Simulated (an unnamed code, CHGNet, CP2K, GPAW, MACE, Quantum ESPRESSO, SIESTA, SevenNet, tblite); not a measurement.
# MgAl2C2 (P-3m1) (90 atoms) in other programs, against a plane-wave reference

Aim: run MgAl2C2 (P-3m1) (90 atoms) in several programs and set results side by side. A plane-wave run serves as the reference.

Main program and level: unnamed code; Kohn-Sham DFT, PBE, PAW, plane waves.

## 1. Set-up

The cell holds 90 atoms: 18 Mg, 36 Al and 36 C. Its edges and angles: a = 10.131 Å, b = 10.131 Å, c = 11.634 Å, α = 90.0°, β = 90.0°, γ = 120.0°. It derives from MgAl2C2 (P-3m1), repeated 3×3×2. MgAl2C2, space group P-3m1, structure from the Crystallography Open Database, 3 x 3 x 2 conventional cells; every coordinate displaced by a Gaussian of 0.01 Å. Then every atom was moved at random, 0.05 Å r.m.s. a Cartesian component.

## 2. Reference: unnamed code, plane waves

The PAW files are the set soft_2.

input.yaml

```yaml
crystal:
  lattice:
    - [10.131, 0.0, 0.0]
    - [-5.0655, 8.7737, 0.0]
    - [0.0, 0.0, 11.634]
  atoms:
    - { symbol: Mg, position: [0.00131, 0.99515, 0.00119] }
    - { symbol: Al, position: [0.11553, 0.21942, 0.18463] }
    - { symbol: Al, position: [0.23121, 0.11625, 0.31749] }
    - { symbol: C, position: [0.1072, 0.21629, 0.37481] }
    [... 80 atom lines left out ...]
    - { symbol: C, position: [0.8922, 0.77286, 0.13314] }
    - { symbol: Mg, position: [0.66294, 0.67116, 0.50344] }
    - { symbol: Al, position: [0.77931, 0.89211, 0.69074] }
    - { symbol: Al, position: [0.88932, 0.78124, 0.81421] }
    - { symbol: C, position: [0.78783, 0.89524, 0.85995] }
    - { symbol: C, position: [0.89427, 0.78135, 0.63155] }
kpoints:
  mp_grid: { grid: [1, 1, 1] }
hamiltonian:
  xc: pbe
scf:
  occupations: { method: fermi_dirac, width: 0.05 }
output:
  forces: true
  eigenvalues: true
  populations: true
  stress: true
```

On the command line:

```bash
dft run input.yaml --threads 4 --pin off --max-ram 8192MiB --backend cpu --events-out ev --progress --plain --runs-dir out
```

Numbers of over 12 decimals in the logs are rounded to 6 here.

Output:

```text
[...]
Pseudopotentials: kind: paw
Pseudopotential: Mg, paw, valence charge 10, recommended cutoff 420 eV (normal), Mg.paw
Pseudopotential: Al, paw, valence charge 3, recommended cutoff 420 eV (normal), Al.paw
Pseudopotential: C, paw, valence charge 4, recommended cutoff 420 eV (normal), C.paw
[... 5 lines on functional and potentials left out ...]
Crystal: 90 atoms, lattice volume = 1034.104 Å³
Basis set: ecut = 420 eV, 20175 PW (Γ), exchange–correlation on 144×144×160 points (8 copies of the dense FFT grid, shifted against one another)
Bands: 306, of which v1, the nominal top of the filled ones, is band 216 counted from 1 (215 counted from 0)
Symmetry: 1 space group operations
Space group: P1 (ITA 1), of the structure as read, at distance tolerance 1.0e-4 Å
k-points: 1
[... 7 lines on functional and potentials left out ...]
Initial density: superposition of atomic densities (neutral atoms: chi_scale 0, normalization atom), corrected by the library's trained network
Initial wavefunctions: pseudopotential atomic-orbital guess
[...]
SCF iter   1: F=—  HF=-62998.330158 eV  |F-HF|=—  |Δ(HF+E_count)|=         —  Δρ=4.26e-3  dr2=2.49e-1  ethr=1.77e-3  ⟨swp⟩=6.0  Hψ=1413  notcnv=0  defer=40
preconditioner: auto → Resta (q_TF=auto, 2.359 Å⁻¹)  ε∞=4.8  [insulator: Δε(μ)=1.892 eV  Ē_g=10.097 eV  σ=0.050 eV  W_gap=1.00  n_scr=224 (ndim 8)  ℏωp=19.6 eV  f_vac=0.000  D(μ)=0.00/eV (n_scr^D=0)  ε∞_Penn≈4.8]
[...]
SCF iter   7: F=—  HF=-62998.276561 eV  |F-HF|=—  |Δ(HF+E_count)|=   4.43e-4  Δρ=1.10e-5  dr2=1.76e-6  ethr=9.97e-10  ⟨swp⟩=2.0  Hψ=374  notcnv=0  defer=65
SCF iter   8: F=-62998.276561 eV  HF=-62998.276561 eV  |F-HF|=1.30e-8  |Δ(HF+E_count)|=   2.19e-7  Δρ=3.29e-6  dr2=9.62e-8  ethr=2.31e-11  ⟨swp⟩=14.0  Hψ=1925  notcnv=0
SCF 1 converged in 8 iterations: F = -62998.276561 eV  dr2 = 9.62e-8
[...]
SCF converged after 8 iterations
Free energy (F): -62998.276561 eV
Harris-Foulkes:  -62998.276561 eV  (|F-HF|=1.30e-8)
Internal energy: -62998.276561 eV  (E = F + TS)
E sigma→0 (E₀):  -62998.276561 eV
Entropy (-TS):   -0.000000 eV (-0.000 meV/atom)
Fermi energy:    9.586255 eV
--- Per-component energies (eV) ---
[...]
Σ components = -62998.276561   (vs F -62998.276561, Δ=0.00e0)
--- Forces (eV/Å), atoms counted from 1 ---
  atom   1  Mg    -0.21992539     0.19680905    -0.24547409
  atom   2  Al    -1.71012651    -0.40242532    -1.95766821
  atom   3  Al    -1.25373840    -0.23268168     3.17852933
  atom   4  C      0.10026511     0.44827862    -2.01496802
[...]
atom  90  C     -0.49616207    -0.21544168     1.63527105
  max |Σ_I F_I| component: 8.17e-5 eV/Å
--- Stress (GPa, compression-positive) ---
        5.528179      -0.084278      -0.296634
       -0.084277       6.012848       0.255828
       -0.296633       0.255816      -0.587257
  P = ⅓ Tr σ = 3.6513 GPa (36.513 kbar)
--- Band table (eV) ---
  k-point 0: bands = ["-66.8205", "-66.8196", "-66.7522", "-66.7402", [... 290 levels ...], "15.6202", "15.6361", "15.6767", "15.7417", "15.7580", "15.8081", "15.8200", "15.8790", "15.9137", "15.9457", "15.9570", "16.0207"]
--- Löwdin populations: 90 sites ---
  site symbol       q [e]
     0     Mg      8.3758
     1     Al      2.3647
     2     Al      2.4089
[...]
89      C      5.2860
  spilling = 0.009776 (of n_electrons = 432.000000)
```

Run time: 9.1 s. Hardware: 4 threads of Arm Neoverse V2, shared host; peak memory 1.2 GiB; 34 s of CPU time.

The run gave:

| Quantity | Value |
| --- | --- |
| free energy | -62998.2766 eV |
| free energy per atom | -699.9809 eV/atom |
| SCF cycles | 8 |
| pressure | 3.651 GPa |
| r.m.s. force component | 1.39 eV/Å |
| longest force | 4.947 eV/Å |
| Fermi energy | 9.586 eV |
| gap (highest filled to lowest empty level) | 1.826 eV |
| spilling of the projection | 0.009776 |

Length of the force by element:

| element | coordination | atoms | mean length of the force (eV/Å) | spread | least | most |
| --- | --- | --- | --- | --- | --- | --- |
| Al | all | 36 | 3.26 | 0.945 | 1.38 | 4.95 |
| C | all | 36 | 1.58 | 0.566 | 0.290 | 2.42 |
| Mg | all | 18 | 0.500 | 0.196 | 0.188 | 0.865 |

Löwdin charges by element (they lack the spilled electrons, 0.047 e an atom on average):

| element | coordination | atoms | mean charge (e) | spread | least | most |
| --- | --- | --- | --- | --- | --- | --- |
| Al | all | 36 | 0.632 | 0.0238 | 0.587 | 0.690 |
| C | all | 36 | -1.32 | 0.0141 | -1.35 | -1.29 |
| Mg | all | 18 | 1.62 | 0.0058 | 1.60 | 1.62 |

The levels nearest the highest filled one (over half full), pooled over k-points and spins:

| level less the highest filled one (eV) | occupation |
| --- | --- |
| -0.489 | 2 |
| -0.459 | 2 |
| -0.204 | 2 |
| -0.189 | 2 |
| -0.0016 | 2 |
| 0 | 2 |
| 1.83 | 0 |
| 1.87 | 0 |
| 2.15 | 0 |
| 2.24 | 0 |
| 2.32 | 0 |
| 2.33 | 0 |

The run ends at a pressure of 3.65 GPa, with forces up to 4.9 eV/Å.

## 3. Local order

Density 2.96 g/cm³, 11.49 Å³ an atom.

Pair distribution functions g(r), in bins of 0.2 Å:

| r (Å) | total | Al-Al | Al-C | Al-Mg | C-C | C-Mg | Mg-Mg |
| --- | --- | --- | --- | --- | --- | --- | --- |
| 1.90 | 0.71 | 0.00 | 2.21 | 0.00 | 0.00 | 0.00 | 0.00 |
| 2.10 | 2.46 | 0.00 | 7.72 | 0.00 | 0.00 | 0.00 | 0.00 |
| 2.30 | 0.90 | 1.85 | 0.77 | 0.00 | 0.00 | 2.27 | 0.00 |
| 2.50 | 1.95 | 3.97 | 0.00 | 0.00 | 0.00 | 8.20 | 0.00 |
| 2.70 | 0.16 | 0.00 | 0.00 | 0.25 | 0.00 | 0.73 | 0.00 |
| 2.90 | 1.11 | 0.00 | 0.00 | 6.95 | 0.00 | 0.00 | 0.00 |
| 3.10 | 0.16 | 0.13 | 0.00 | 0.81 | 0.07 | 0.00 | 0.00 |
| 3.30 | 1.84 | 3.88 | 0.00 | 0.00 | 5.55 | 0.00 | 8.20 |
| 3.50 | 1.21 | 2.02 | 0.05 | 0.00 | 4.46 | 0.00 | 3.83 |
| 3.70 | 0.50 | 0.00 | 0.78 | 0.00 | 1.54 | 0.00 | 0.00 |
| 3.90 | 1.46 | 0.00 | 4.46 | 0.16 | 0.00 | 0.00 | 0.00 |
| 4.10 | 1.78 | 1.42 | 2.07 | 3.31 | 0.00 | 2.26 | 0.00 |
| 4.30 | 0.55 | 0.56 | 0.00 | 1.27 | 0.00 | 1.62 | 0.00 |
| 4.50 | 0.46 | 0.00 | 0.00 | 2.65 | 0.00 | 0.25 | 0.00 |
| 4.70 | 0.71 | 0.88 | 0.00 | 0.09 | 0.96 | 2.52 | 0.00 |
| 4.90 | 0.76 | 0.62 | 1.09 | 0.00 | 1.61 | 0.35 | 0.00 |
| 5.10 | 0.99 | 0.05 | 2.92 | 0.02 | 0.32 | 0.00 | 0.00 |
| 5.30 | 1.50 | 1.70 | 1.34 | 2.03 | 0.00 | 2.92 | 0.00 |
| 5.50 | 1.09 | 0.64 | 0.88 | 2.58 | 0.00 | 1.81 | 0.00 |
| 5.70 | 1.01 | 0.99 | 0.16 | 2.16 | 1.36 | 1.08 | 1.61 |
| 5.90 | 1.40 | 2.65 | 0.00 | 0.00 | 4.26 | 0.94 | 3.67 |
| 6.10 | 0.44 | 0.03 | 0.75 | 0.23 | 0.97 | 0.02 | 0.07 |
| 6.30 | 0.85 | 0.00 | 1.23 | 2.85 | 0.00 | 0.00 | 0.00 |
| 6.50 | 0.37 | 0.19 | 0.60 | 0.37 | 0.22 | 0.27 | 0.35 |
| 6.70 | 2.15 | 4.53 | 0.62 | 0.00 | 3.30 | 2.54 | 7.25 |
| 6.90 | 1.04 | 1.30 | 1.79 | 0.00 | 1.01 | 0.26 | 1.46 |
| 7.10 | 1.21 | 0.86 | 2.64 | 0.02 | 0.00 | 1.40 | 0.00 |
| 7.30 | 0.89 | 0.48 | 1.05 | 1.71 | 0.02 | 1.24 | 0.00 |

Bonds by pair of elements; cutoffs follow the first minimum of g(r), held within bounds set by covalent radii, and pairs that aren't listed don't count as bonded:

| pair A-B | cutoff (Å) | bonds | mean length (Å) | spread (Å) | shortest (Å) | B about A | A about B |
| --- | --- | --- | --- | --- | --- | --- | --- |
| Al-C | 2.62 | 144 | 2.07 | 0.075 | 1.92 | 4 | 4 |
| C-Mg | 2.89 | 108 | 2.48 | 0.078 | 2.31 | 3 | 6 |

How many atoms have how many bonded neighbours:

| element | mean | 4 | 6 | 7 |
| --- | --- | --- | --- | --- |
| Al | 4 | 36 | 0 | 0 |
| C | 7 | 0 | 0 | 36 |
| Mg | 6 | 0 | 18 | 0 |

## 4. The other programs

The programs:
- CHGNet: machine-learned potential, published weights.
- CP2K 2026.2: Gaussian basis with GTH pseudopotentials and a plane-wave density; labels give functional, basis (MOLOPT sets; SR short-range, UZH the newer set with its own potentials), grid cutoff/relative cutoff and solver (OT: orbital transformation; TRS4, TC2, SIGN: linear-scaling purification with its sparsity filter), or its built-in tight binding.
- GPAW 26.7.0: PAW with atomic orbitals (LCAO), plane waves or a real-space grid of spacing h.
- MACE: machine-learned potential, published weights.
- Quantum ESPRESSO 7.5: plane waves; labels (QE) give functional, pseudopotential set and cutoffs of waves/density.
- SIESTA 5.4.2: numerical atomic orbitals, whose automatically made sets are far from complete, with PseudoDojo norm-conserving potentials that we converted to its format (checked against plane waves on the same files for H, C, O, Si, Ge and Ca alone); labels give functional, basis size, energy shift and mesh cutoff.
- SevenNet: machine-learned potential, published weights.
- tblite 0.8.0: extended tight binding, driven from Python.

All use the same cell and atoms; the electronic-structure runs use the same k-mesh, and an electronic temperature of 580 K (0.05 eV) where levels are smeared.

Differences are against the plane-wave reference, forces as r.m.s. over components; share is that over the reference's r.m.s. force, slope the least-squares factor from reference forces to these. Total energies of different programs have different zeros and aren't compared.

| run | Δ force, r.m.s. (meV/Å) | share (%) | slope | Δ pressure (GPa) | Δ gap (eV) | cores | CPU time | memory (GiB) |
| --- | --- | --- | --- | --- | --- | --- | --- | --- |
| reference | - | - | - | - | - | 4 | 34 s | 1.2 |
| CHGNet 0.3.0 potential | 565 | 40.6 | 0.657 | -0.853 | - | 1 | - | - |
| CP2K PBE, DZVP-UZH, 1200/50 Ry, diagonalisation | 196 | 14.1 | 1.007 | 0.107 | -0.0528 | 2 | - | - |
| CP2K PBE, DZVP-UZH, 600/50 Ry, diagonalisation (coarse) | 364 | 26.2 | 1.007 | 0.161 | -0.0631 | 4 | - | - |
| GPAW LDA, LCAO dzp, h 0.2 Å | 13.8 | 0.995 | 1.002 | - | -0.107 | 1 | - | - |
| GPAW PBE, LCAO dzp, h 0.2 Å | 96.0 | 6.91 | 1.009 | - | -0.033 | 1 | - | - |
| GPAW PBE, LCAO sz(dzp), h 0.2 Å (coarse) | 562 | 40.4 | 1.230 | - | 0.0946 | 1 | - | - |
| GPAW PBE, LCAO szp(dzp), h 0.2 Å (coarse) | 102 | 7.36 | 1.038 | - | -0.117 | 1 | - | - |
| MACE MPA-0 medium potential | 225 | 16.2 | 0.877 | -0.220 | - | 1 | - | - |
| QE PBE, gbrv-1.5, 40/200 Ry | 6.31 | 0.454 | 1.000 | -0.035 | -0.0024 | 2 | - | - |
| QE PBE, sssp-1.3.0-efficiency, 45/360 Ry | 14.9 | 1.07 | 1.004 | 0.0044 | -0.0113 | 2 | - | - |
| QE PBE, sssp-1.3.0-efficiency, 45/360 Ry, paro | 14.9 | 1.07 | 1.004 | 0.0017 | -0.0115 | 4 | - | - |
| SIESTA PBE, DZ, shift 0.01 Ry, mesh 500 Ry (coarse) | 515 | 37.1 | 1.147 | 8.80 | 0.186 | 2 | - | - |
| SIESTA PBE, DZP, shift 0.01 Ry, mesh 500 Ry | 105 | 7.58 | 1.033 | 3.14 | -0.0978 | 2 | - | - |
| SevenNet l3i5 potential | 229 | 16.4 | 0.878 | -0.535 | - | 1 | - | - |
| tblite GFN1-xTB | 585 | 42.1 | 0.892 | 27.9 | - | 1 | - | - |

Rows marked coarse were listed beforehand as settings not expected to be converged; some can still land near the reference.

CPU time is summed over cores on a shared host, where runs went side by side, so it is rough.

Mean charges by element (e), by run and scheme:

| run | scheme | Mg | Al | C |
| --- | --- | --- | --- | --- |
| reference | Löwdin | +1.62 | +0.63 | -1.32 |
| CP2K PBE, DZVP-UZH, 1200/50 Ry, diagonalisation | Mulliken | +0.88 | +0.28 | -0.72 |
| CP2K PBE, DZVP-UZH, 1200/50 Ry, diagonalisation | Hirshfeld | +0.39 | +0.19 | -0.38 |
| SIESTA PBE, DZP, shift 0.01 Ry, mesh 500 Ry | Hirshfeld | +0.36 | +0.16 | -0.34 |
| tblite GFN1-xTB | Mulliken | +0.42 | +0.30 | -0.52 |

The reference's Löwdin charges lack the electrons that the projection spills, 0.047 e an atom on average.

Within one program, basis, potentials and functional, energies share a zero. Each run against its twin at the usual cutoff or grid and solver:

| run | twin | Δ energy (meV/atom) | Δ force, r.m.s. (meV/Å) |
| --- | --- | --- | --- |
| CP2K PBE, DZVP-UZH, 600/50 Ry, diagonalisation | DZVP-UZH, 1200/50 Ry, diagonalisation | -14.5 | 386 |
| QE PBE, sssp-1.3.0-efficiency, 45/360 Ry, paro | sssp-1.3.0-efficiency, 45/360 Ry | 0 | 0.111 |

## 5. What came out

```json
{
  "reference r.m.s. force component": "1.39 eV/Å",
  "nearest in forces": "QE PBE, gbrv-1.5, 40/200 Ry, 0.45 %",
  "farthest in forces": "tblite GFN1-xTB, 42 %"
}
```

In words: PBE on plane waves or a grid with other potentials, cutoffs or grids, coarse settings apart, differs from the reference by 0.45 % (QE PBE, gbrv-1.5, 40/200 Ry) to 1.1 % (QE PBE, sssp-1.3.0-efficiency, 45/360 Ry) of the r.m.s. force; this holds the reference's own error, so differences of a few per cent don't tell which side is nearer the exact PBE result (QE's 40 Ry are 544 eV, against the reference's 420 eV). The PBE runs in local orbitals, coarse settings apart, differ by 6.9 % (GPAW PBE, LCAO dzp, h 0.2 Å) to 14 % (CP2K PBE, DZVP-UZH, 1200/50 Ry, diagonalisation); basis, grid and potentials can all enter. Tight binding differs by 42 % (tblite GFN1-xTB); it is another model, with fitted parameters of its own, and the xTB methods hold dispersion. Machine-learned potentials differ by 16 % (MACE MPA-0 medium potential) to 41 % (CHGNet 0.3.0 potential); they were trained on other programs' data. Among those trained on PBE data the slope goes as low as 0.66, which softening far from their training structures can give, though the reference's k-sampling is untested too. Rows with another functional or a dispersion term differ by 1.00 % (GPAW LDA, LCAO dzp, h 0.2 Å), which mixes the change of model with differences of basis and potentials. Runs with settings chosen to be coarse differ by 7.4 % (GPAW PBE, LCAO szp(dzp), h 0.2 Å) to 40 % (GPAW PBE, LCAO sz(dzp), h 0.2 Å), their programs' other errors included. tblite GFN1-xTB: its pressure misses by +27.9 GPa. GPAW PBE, LCAO sz(dzp), h 0.2 Å stiffens the forces by a factor of 1.23 while following their directions (correlation 0.965); the slopes of the 4 GPAW runs lie between 1.00 and 1.23. At the same functional, gaps differ from the reference's 1.83 eV by between -0.12 and +0.19 eV. These are spacings on the run's k-points, which needn't hold the band edges. In pressure, SIESTA PBE, DZ, shift 0.01 Ry, mesh 500 Ry misses by +8.8 GPa, at the same functional. Charges hang on model, scheme and program or settings: among these rows the mean for Mg runs from +0.36 to +1.62 e. In the reference: filled and empty levels are parted by 1.83 eV at Γ alone; the mesh holds the band edges only if they fold onto it, so the gap at this level can be narrower or closed, while semilocal functionals tend to narrow gaps against experiment. In the reference: mean Löwdin charges: Al +0.63, C -1.32, Mg +1.62 e (they miss 0.98 % of the electrons, so they add up to more than the cell's charge). Periodic xTB results under one method name differ between programs and library versions. The potentials hold different valence shells: 432 electrons in the reference, 288 in Quantum ESPRESSO with SSSP; this bears on differences. Machine-learned potentials mimic data converged in k, so the reference's own k-point error enters their differences. The reference's stress is far from hydrostatic: its diagonal is 5.5, 6.0, -0.6 GPa, compression counted positive. The published positions, changed by the recipe (random displacements or longer bonds to H), lie far from the minimum at this level of theory. The reference's pressure of 3.7 GPa belongs to a cell and atoms that aren't relaxed at this level. The electronic-structure runs sample only Γ, in a cell whose shortest periodic width is 9 Å.

[Also dropped from logs without a mark: logging warnings of Python, and SIESTA's first energy breakdown and zero terms.]

[Logs are printed without paths, hosts, clocks, repeated set-up lines and the standing remarks that a program may print on its own settings, such as how far it seeks lower states.]

[Hosts, paths, dates, database ids (printed as entryN), source tags and the programs' standing remarks are cut or masked in the printed files.]
